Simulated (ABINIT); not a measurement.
# Beyond one shot: WS2 (Tungstenite)

Wanted: G0W0 and self-consistent gaps of WS2 (Tungstenite), with the cost of the cycles.

Calculated with ABINIT 10.8.3; LDA and many-body steps on it, plane waves.

### Step 1. Starting point

The structure is trigonal, space group R3m (No. 160). Conventional cell: a = 3.158 Å, b = 3.158 Å, c = 18.490 Å, α = 90.00°, β = 90.00°, γ = 120.00°. Nearest to W lie 6 S at 2.39 to 2.42 Å. Nearest to S lie 3 W at 2.39 Å. S has 3 W at 2.42 Å nearest. Farther neighbours and most contacts between anions are not listed.

Structure file:

```cif
data_structure
_symmetry_space_group_name_H-M 'R3m:H'
_symmetry_Int_Tables_number 160
_cell_length_a 3.1580
_cell_length_b 3.1580
_cell_length_c 18.4900
_cell_angle_alpha 90.000
_cell_angle_beta 90.000
_cell_angle_gamma 120.000
_cell_volume 159.70
loop_
_atom_site_label
_atom_site_type_symbol
_atom_site_symmetry_multiplicity
_atom_site_Wyckoff_symbol
_atom_site_fract_x
_atom_site_fract_y
_atom_site_fract_z
_atom_site_occupancy
W1 W 3 a 0.00000 0.00000 0.00000 1
S1 S 3 a 0.66667 0.33333 0.08363 1
S2 S 3 a 0.33333 0.66667 0.24767 1
```

The cell and positions come from the Crystallography Open Database and are kept as given unless a step says otherwise. Spin-orbit coupling is left out unless a step names it.

### Step 2. Empty states on the mesh, 4×4×4 mesh, 47 bands

This step: ABINIT 10.8.3; DFT, LDA, plane waves, norm-conserving pseudopotentials.

The sums over transitions need many empty states on a uniform mesh; this step solves for them.

run.abi reads:

```
acell 3*1.0 Angstrom
rprim 
  1.579000000014 0.911636075086 6.163333333296
  -1.579000000014 0.911636075086 6.163333333296
  0.000000000000 -1.823272150090 6.163333333308
ntypat 2
znucl 74 16
natom 3
typat 1 2 2
xred 
  0.000000000000 0.000000000000 0.000000000000
  0.249700000000 0.249700000000 0.249700000000
  0.419000000000 0.419000000000 0.419000000000
pp_dirpath "pseudos"
pseudos "W.upf, S.upf"
ecut 29
ngkpt 4 4 4
nshiftk 1
shiftk 0 0 0
kptopt 1
chksymbreak 0
iscf -2
irdden 1
istwfk *1
nband 47
nbdbuf 4
tolwfr 1e-09
nstep 60
prtvol 0
indata_prefix "in"
outdata_prefix "out"
tmpdata_prefix "tmp"
```

Command:

```
OMP_NUM_THREADS=1 mpirun -n 4 abinit run.abi > log
```

Numbers of over 12 decimals in the logs are rounded to 6 here.

The program printed:

```text
.Version 10.8.3 of ABINIT. v10.8.2 released Aug 2026.

 Symmetries : space group R3 m (#160); Bravais hR (rhombohedral)
[... echo of the input left out ...]
== DATASET  1 ==================================================================
-   mpi_nproc: 4, omp_nthreads: 1 (-1 if OMP is not activated)

--- !DatasetInfo
iteration_state: {dtset: 1, }
dimensions: {natom: 3, nkpt: 13, mband: 47, nsppol: 1, nspinor: 1, nspden: 1, mpw: 2699, }
cutoff_energies: {ecut:  29.0, pawecutdg:  -1.0, }
[...]
0.80661    0.88320    0.88320    0.89057    0.95294    0.95294    0.97379    1.02193
   1.08242    1.14617    1.19397    1.19397    1.26371    1.26700    1.26700    1.36280
   1.36280    1.40899    1.46753    1.46753    1.51329    1.54460    1.56317
 prteigrs : prtvol=0 or 1, do not print more k-points.

== END DATASET(S) ==============================================================
================================================================================

 -outvars: echo values of variables after computation  --------
            nband          47
             nkpt          13
          spgroup         160
 [... the other variables as echoed above ...]

 Calculation completed.
```

Run time: 26 s. Hardware: 4 MPI ranks of Arm Neoverse V1, shared host; peak memory 0.33 GiB.

Numbers from this step:

```yaml
gap: 1.296 eV
k_of_the_valence_top: 0.5, 0.5, 0.5
k_of_the_conduction_bottom: 0.25, 0, 0
least_direct_gap: 2.281 eV
k_points_computed: 13
lowest_point_of_the_top_converged_band_above_the_valence_top: 29.34 eV
```

On this mesh the gap is 1.296 eV.

The density comes from a self-consistent run that is not shown.

### Step 3. Screening, 4×4×4 mesh, 43 bands, screening to 87.1 eV

The RPA dielectric matrix is built and inverted for each q.

This step: RPA screening on LDA, plane waves, norm-conserving pseudopotentials.

Changes to run.abi since step 2:

```diff
@@ -21,10 +21,11 @@
 chksymbreak 0
-iscf -2
-irdden 1
 istwfk *1
-nband 47
-nbdbuf 4
-tolwfr 1e-09
-nstep 60
-prtvol 0
+occopt 1
+irdwfk 1
+optdriver 3
+nband 43
+ecuteps 3.2
+inclvkb 2
+awtr 1
+symchi 1
 indata_prefix "in"
```

The program printed:

```text
.Version 10.8.3 of ABINIT. v10.8.2 released Aug 2026.

 Symmetries : space group R3 m (#160); Bravais hR (rhombohedral)
[... echo of the input left out ...]
== DATASET  1 ==================================================================
-   mpi_nproc: 4, omp_nthreads: 1 (-1 if OMP is not activated)

--- !DatasetInfo
iteration_state: {dtset: 1, }
dimensions: {natom: 3, nkpt: 13, mband: 43, nsppol: 1, nspinor: 1, nspden: 1, mpw: 2699, }
cutoff_energies: {ecut:  29.0, pawecutdg:  -1.0, }
electrons: {nelect:   2.60000000E+01, charge:   0.00000000E+00, occopt:   1.00000000E+00, tsmear:   1.00000000E-02, }

 SCREENING: Calculation of the susceptibility and dielectric matrices

 Based on a program developped by R.W. Godby, V. Olevano, G. Onida, and L. Reining.
 Incorporated in ABINIT by V. Olevano, G.-M. Rignanese, and M. Torrent.
.Using double precision arithmetic ; gwpc =  8

[... cell and pseudopotentials left out ...]
--------------------------------------------------------------------------------

 ==== K-mesh for the wavefunctions ====
 Number of points in the irreducible wedge :    13
[... list of points left out ...]
 Together with  6 symmetry operations and time-reversal symmetry
 yields    64 points in the full Brillouin Zone.

 ==== Q-mesh for the screening function ====
 Number of points in the irreducible wedge :    13
[... list of points left out ...]
 Together with  6 symmetry operations and time-reversal symmetry
 yields    64 points in the full Brillouin Zone.

 setmesh: FFT mesh size selected  =    40x   40x   40
          total number of points  =        64000

 vcoul_init : cutoff-mode = AUXILIARY_FUNCTION
 q-points for optical limit:   1
     1)      0.000010    0.000020    0.000030

- screening: taking advantage of time-reversal symmetry
- Maximum band index for partially occupied states nbvw = 13
- Remaining bands to be divided among processors   nbcw = 30
- Number of bands treated by each node ~7

 Number of electrons calculated from density =   26.0000; Expected =   26.0000
 average of density, n =  0.072378
 r_s =    1.4886
 omega_plasma =   25.9513 [eV]

 calculating chi0 at frequencies [eV] :
  1    0.000000E+00    0.000000E+00
  2    0.000000E+00    2.595128E+01

--------------------------------------------------------------------------------
  q-point number  1        q = ( 0.000000, 0.000000, 0.000000) [r.l.u.]
--------------------------------------------------------------------------------
[... chi0 elements left out ...]
 For q-point:  0.000010 0.000020 0.000030
  dielectric constant =  10.5119
  dielectric constant without local fields =  11.9705

  Average fulfillment of the sum rule on Im[epsilon] for q-point    1 :     56.09  [%]
[... wings left out ...]
  q-point number  2        q = ( 0.250000, 0.000000, 0.000000) [r.l.u.]
--------------------------------------------------------------------------------
[... chi0 elements left out ...]
  Average fulfillment of the sum rule on Im[epsilon] for q-point    2 :     68.21  [%]

 [... 11 further q-points ...]
```

Run time: 50 s. Hardware: 4 MPI ranks; peak memory 1.5 GiB.

Numbers from this step:

```yaml
eps_infinity_with_local_fields_on_this_mesh_along_the_program_s_q_direction: 10.51
the_same_without_local_fields: 11.97
plasma_frequency: 25.95 eV
plane_waves_in_the_screening_matrix: 99
```

Local fields lower ε∞ by 12 %.

### Step 4. G0W0

The self-energy is evaluated for the states that the input lists, and the levels follow from it, in one-shot runs by the linearised quasiparticle equation.

This step: G0W0 on LDA, plane waves, norm-conserving pseudopotentials.

Changes to run.abi since step 3:

```diff
@@ -24,8 +24,19 @@
 irdwfk 1
-optdriver 3
+optdriver 4
 nband 43
+gwcalctyp 0
+ecutsigx 29
+symsigma 1
+nkptgw 3
+kptgw 
+  0.5000000000 0.5000000000 0.5000000000
+  0.2500000000 0.0000000000 0.0000000000
+  0.0000000000 0.0000000000 0.0000000000
+bdgw 
+  11 15
+  12 15
+  12 15
 ecuteps 3.2
-inclvkb 2
-awtr 1
-symchi 1
+irdscr 1
+ppmodel 1
 indata_prefix "in"
```

The program printed:

```text
.Version 10.8.3 of ABINIT. v10.8.2 released Aug 2026.

 Symmetries : space group R3 m (#160); Bravais hR (rhombohedral)
[... echo of the input left out ...]
== DATASET  1 ==================================================================
-   mpi_nproc: 4, omp_nthreads: 1 (-1 if OMP is not activated)

--- !DatasetInfo
iteration_state: {dtset: 1, }
dimensions: {natom: 3, nkpt: 13, mband: 43, nsppol: 1, nspinor: 1, nspden: 1, mpw: 2699, }
cutoff_energies: {ecut:  29.0, pawecutdg:  -1.0, }
electrons: {nelect:   2.60000000E+01, charge:   0.00000000E+00, occopt:   1.00000000E+00, tsmear:   1.00000000E-02, }

 SIGMA: Calculation of the GW corrections

 Based on a program developped by R.W. Godby, V. Olevano, G. Onida, and L. Reining.
 Incorporated in ABINIT by V. Olevano, G.-M. Rignanese, and M. Torrent.
.Using double precision arithmetic ; gwpc =  8

[... cell and pseudopotentials left out ...]
--------------------------------------------------------------------------------

 ==== K-mesh for the wavefunctions ====
 Number of points in the irreducible wedge :    13
[... list of points left out ...]
 Together with  6 symmetry operations and time-reversal symmetry
 yields    64 points in the full Brillouin Zone.

 ==== Q-mesh for screening function ====
 Number of points in the irreducible wedge :    13
[... list of points left out ...]
 Together with  6 symmetry operations and time-reversal symmetry
 yields    64 points in the full Brillouin Zone.

 vcoul_init : cutoff-mode = AUXILIARY_FUNCTION
 q-points for optical limit:   1
     1)      0.000010    0.000020    0.000030
 setmesh: FFT mesh size selected  =    60x   60x   60
          total number of points  =       216000

 Number of electrons calculated from density =   26.0000; Expected =   26.0000
 average of density, n =  0.072378
 r_s =    1.4886
 omega_plasma =   25.9513 [eV]

 === KS Band Gaps ===
  >>>> For spin  1
   Minimum direct gap =   2.2809 [eV], located at k-point      :   0.5000  0.5000  0.5000
   Fundamental gap    =   1.2960 [eV], Top of valence bands at :   0.5000  0.5000  0.5000
                                       Bottom of conduction at :   0.2500  0.0000  0.0000
 SIGMA fundamental parameters:
 PLASMON POLE MODEL  1
 number of plane-waves for SigmaX                 2699
 number of plane-waves for SigmaC and W             99
 number of plane-waves for wavefunctions          2699
 number of bands                                    43
 number of independent spin polarizations            1
 number of spinorial components                      1
 number of k-points in IBZ                          13
 number of q-points in IBZ                          13
 number of symmetry operations                       6
 number of k-points in BZ                           64
 number of q-points in BZ                           64
 number of frequencies for dSigma/dE                 9
 frequency step for dSigma/dE [eV]                0.25
 number of omega for Sigma on real axis              0
 max omega for Sigma on real axis  [eV]           0.00
 zcut for avoiding poles [eV]                     0.10

 EPSILON^-1 parameters (SCR file):
 dimension of the eps^-1 matrix on file             99
 dimension of the eps^-1 matrix used                99
 number of plane-waves for wavefunctions          2699
 number of bands                                    43
 number of q-points in IBZ                          13
 number of frequencies                               2
 number of real frequencies                          1
 number of imag frequencies                          1

 matrix elements of self-energy operator (all in [eV])

 Perturbative Calculation

--- !SelfEnergy_ee
iteration_state: {dtset: 1, }
kpoint     : [   0.500,    0.500,    0.500, ]
spin       : 1
KS_gap     :    2.281
QP_gap     :    2.850
Delta_QP_KS:    0.569
data: !SigmaeeData |
     Band     E0 <VxcDFT>   SigX SigC(E0)      Z dSigC/dE  Sig(E)    E-E0       E
       11   7.055 -15.514 -17.620   2.496   0.789  -0.267 -15.206   0.308   7.363
       12   7.055 -15.514 -17.620   2.496   0.789  -0.267 -15.206   0.308   7.363
       13   9.318 -15.611 -16.370   1.422   0.792  -0.263 -15.086   0.525   9.843
       14  11.599 -15.140 -10.508  -3.251   0.792  -0.262 -14.046   1.094  12.693
       15  11.599 -15.140 -10.508  -3.251   0.792  -0.262 -14.046   1.094  12.693

--- !SelfEnergy_ee
iteration_state: {dtset: 1, }
kpoint     : [   0.250,    0.000,    0.000, ]
spin       : 1
KS_gap     :    2.911
QP_gap     :    3.619
Delta_QP_KS:    0.708
data: !SigmaeeData |
     Band     E0 <VxcDFT>   SigX SigC(E0)      Z dSigC/dE  Sig(E)    E-E0       E
       12   7.406 -13.781 -16.480   2.640   0.787  -0.270 -13.828  -0.047   7.359
[...]
--- !SelfEnergy_ee
iteration_state: {dtset: 1, }
kpoint     : [   0.000,    0.000,    0.000, ]
spin       : 1
KS_gap     :    3.409
QP_gap     :    4.160
Delta_QP_KS:    0.751
data: !SigmaeeData |
     Band     E0 <VxcDFT>   SigX SigC(E0)      Z dSigC/dE  Sig(E)    E-E0       E
[...]
13   8.075 -14.403 -15.808   1.855   0.793  -0.260 -14.046   0.357   8.432
       14  11.483 -15.059 -10.435  -3.229   0.794  -0.259 -13.952   1.108  12.591
       15  11.483 -15.059 -10.435  -3.229   0.794  -0.259 -13.952   1.108  12.591

== END DATASET(S) ==============================================================
================================================================================

 -outvars: echo values of variables after computation  --------
           etotal      0.0000000000E+00
            nband          43
             nkpt          13
          spgroup         160
 [... the other variables as echoed above ...]

 Calculation completed.
```

The job ended after 11 s (4 MPI ranks; peak memory 1.3 GiB; 42 s of CPU time).

This step gave:

- G0W0 gap on the points computed: 1.833 eV
- starting gap on the mesh: 1.296 eV
- k of the valence top: 0.5, 0.5, 0.5
- k of the conduction bottom: 0.25, 0, 0
- Z at the valence top: 0.792
- Z at the conduction bottom: 0.799
- least direct G0W0 gap on the computed points: 2.850 eV

The gap on the mesh goes from 1.30 eV to 1.83 eV, a correction of +0.54 eV.

### Step 5. QSGW, cycle 1

This step: QSGW on LDA, plane waves, norm-conserving pseudopotentials.

Changes to run.abi since step 4:

```diff
@@ -26,14 +26,34 @@
 nband 43
-gwcalctyp 0
+gwcalctyp 28
 ecutsigx 29
-symsigma 1
-nkptgw 3
+symsigma 0
+nkptgw 13
 kptgw 
+  0.0000000000 0.0000000000 0.0000000000
+  0.2500000000 0.0000000000 0.0000000000
+  0.5000000000 0.0000000000 0.0000000000
+  0.2500000000 0.2500000000 0.0000000000
+  0.5000000000 0.2500000000 0.0000000000
+  -0.2500000000 0.2500000000 0.0000000000
+  0.5000000000 0.5000000000 0.0000000000
+  0.2500000000 0.2500000000 0.2500000000
+  0.5000000000 0.2500000000 0.2500000000
+  -0.2500000000 0.2500000000 0.2500000000
+  0.5000000000 0.5000000000 0.2500000000
+  -0.2500000000 0.5000000000 0.2500000000
   0.5000000000 0.5000000000 0.5000000000
-  0.2500000000 0.0000000000 0.0000000000
-  0.0000000000 0.0000000000 0.0000000000
 bdgw 
-  11 15
-  12 15
-  12 15
+  7 19
+  7 19
+  7 19
+  7 19
+  7 19
+  7 19
+  7 19
+  7 19
+  7 19
+  7 19
+  7 19
+  7 19
+  7 19
 ecuteps 3.2
@@ -41,2 +61,3 @@
 ppmodel 1
+rhoqpmix 0.3
 indata_prefix "in"
```

The program printed:

```text
.Version 10.8.3 of ABINIT. v10.8.2 released Aug 2026.

 Symmetries : space group R3 m (#160); Bravais hR (rhombohedral)
[... echo of the input left out ...]
== DATASET  1 ==================================================================
-   mpi_nproc: 4, omp_nthreads: 1 (-1 if OMP is not activated)

--- !DatasetInfo
iteration_state: {dtset: 1, }
dimensions: {natom: 3, nkpt: 13, mband: 43, nsppol: 1, nspinor: 1, nspden: 1, mpw: 2699, }
cutoff_energies: {ecut:  29.0, pawecutdg:  -1.0, }
electrons: {nelect:   2.60000000E+01, charge:   0.00000000E+00, occopt:   1.00000000E+00, tsmear:   1.00000000E-02, }

 SIGMA: Calculation of the GW corrections

 Based on a program developped by R.W. Godby, V. Olevano, G. Onida, and L. Reining.
 Incorporated in ABINIT by V. Olevano, G.-M. Rignanese, and M. Torrent.
.Using double precision arithmetic ; gwpc =  8

[... cell and pseudopotentials left out ...]
--------------------------------------------------------------------------------

 ==== K-mesh for the wavefunctions ====
 Number of points in the irreducible wedge :    13
[... list of points left out ...]
 Together with  6 symmetry operations and time-reversal symmetry
 yields    64 points in the full Brillouin Zone.

 ==== Q-mesh for screening function ====
 Number of points in the irreducible wedge :    13
[... list of points left out ...]
 Together with  6 symmetry operations and time-reversal symmetry
 yields    64 points in the full Brillouin Zone.

 vcoul_init : cutoff-mode = AUXILIARY_FUNCTION
 q-points for optical limit:   1
     1)      0.000010    0.000020    0.000030
 setmesh: FFT mesh size selected  =    60x   60x   60
          total number of points  =       216000

 Number of electrons calculated from density =   26.0000; Expected =   26.0000
[...]
spin       : 1
KS_gap     :    3.394
QP_gap     :    4.414
Delta_QP_KS:    1.020
data: !SigmaeeData |
     Band     E_DFT   <VxcDFT>   E(N-1)  <Hhartree>   SigX  SigC[E(N-1)]    Z     dSigC/dE  Sig[E(N)]  DeltaE  E(N)_pert E(N)_diago
[...]
--- !SelfEnergy_ee
iteration_state: {dtset: 1, }
kpoint     : [   0.500,    0.500,    0.500, ]
spin       : 1
KS_gap     :    2.281
QP_gap     :    2.999
Delta_QP_KS:    0.718
data: !SigmaeeData |
     Band     E_DFT   <VxcDFT>   E(N-1)  <Hhartree>   SigX  SigC[E(N-1)]    Z     dSigC/dE  Sig[E(N)]  DeltaE  E(N)_pert E(N)_diago
[...]
18    14.165   -12.201    14.165    26.366    -6.889    -4.007     1.000     0.000   -10.896     1.305    15.470    15.477
       19    17.473   -11.836    17.473    29.309    -5.961    -4.428     1.000     0.000   -10.389     1.447    18.921    18.921

 New Fermi energy :        4.036859E-01 Ha ,    1.098485E+01 eV

 === QP Band Gaps ===
  >>>> For spin  1
   Minimum direct gap =   2.9257 [eV], located at k-point      :   0.5000  0.5000  0.5000
   Fundamental gap    =   1.9643 [eV], Top of valence bands at :   0.5000  0.5000  0.5000
                                       Bottom of conduction at :   0.2500  0.0000  0.0000

 writing QP data on file : out_QPS

 Convergence of QP corrections
 >>>>> For spin  1 <<<<<
.  kptgw no:  1; Maximum DeltaE = (   0.381   0.002) for band index:  8
.  kptgw no:  2; Maximum DeltaE = (   0.230  -0.000) for band index: 11
.  kptgw no:  3; Maximum DeltaE = (  -0.298  -0.001) for band index:  8
[...]
.  kptgw no: 12; Maximum DeltaE = (  -0.133  -0.000) for band index: 10
.  kptgw no: 13; Maximum DeltaE = (   0.663   0.000) for band index: 13

== END DATASET(S) ==============================================================
================================================================================

 -outvars: echo values of variables after computation  --------
           etotal      0.0000000000E+00
            nband          43
             nkpt          13
          spgroup         160
 [... the other variables as echoed above ...]

 Calculation completed.
```

It took 7.4 min on 4 MPI ranks; peak memory 3.2 GiB.

This step gave:

```yaml
quasiparticle_gap_on_the_mesh: 1.964 eV
gap_of_the_density_functional_on_the_mesh: 1.296 eV
k_of_the_valence_top: 0.5, 0.5, 0.5
k_of_the_conduction_bottom: 0.25, 0, 0
z_at_the_valence_top: 1
z_at_the_conduction_bottom: 1
least_direct_quasiparticle_gap_on_the_computed_points: 2.925 eV
```

Against G0W0 in ABINIT (4×4×4 mesh, 43 bands, screening to 87.1 eV, Godby-Needs plasmon pole), the gap moves by +0.131 eV.

[end of part 1 of 3]

[Paths, hosts, dates, memory and timing lines, banners, echoed tables and standing remarks are left out of the program output.]

[Logs are printed without paths, hosts, clocks, repeated set-up lines and the standing remarks that a program may print on its own settings, such as how far it seeks lower states.]

[Runs of the session that timed out or met a known fault of the program may be left out.]

[Hosts, paths, dates, database ids (printed as entryN), source tags and the programs' standing remarks are cut or masked in the printed files.]

[G0W0 gaps are taken among the corrected bands and points alone; a level outside them can change the order at an edge.]

[Where the unnamed code stands beside ABINIT at settings called matched, ABINIT's density can come from a denser mesh and the files from another edition; pairs whose starting gaps differed by over 0.03 eV were left out, so agreement reads better than it is.]
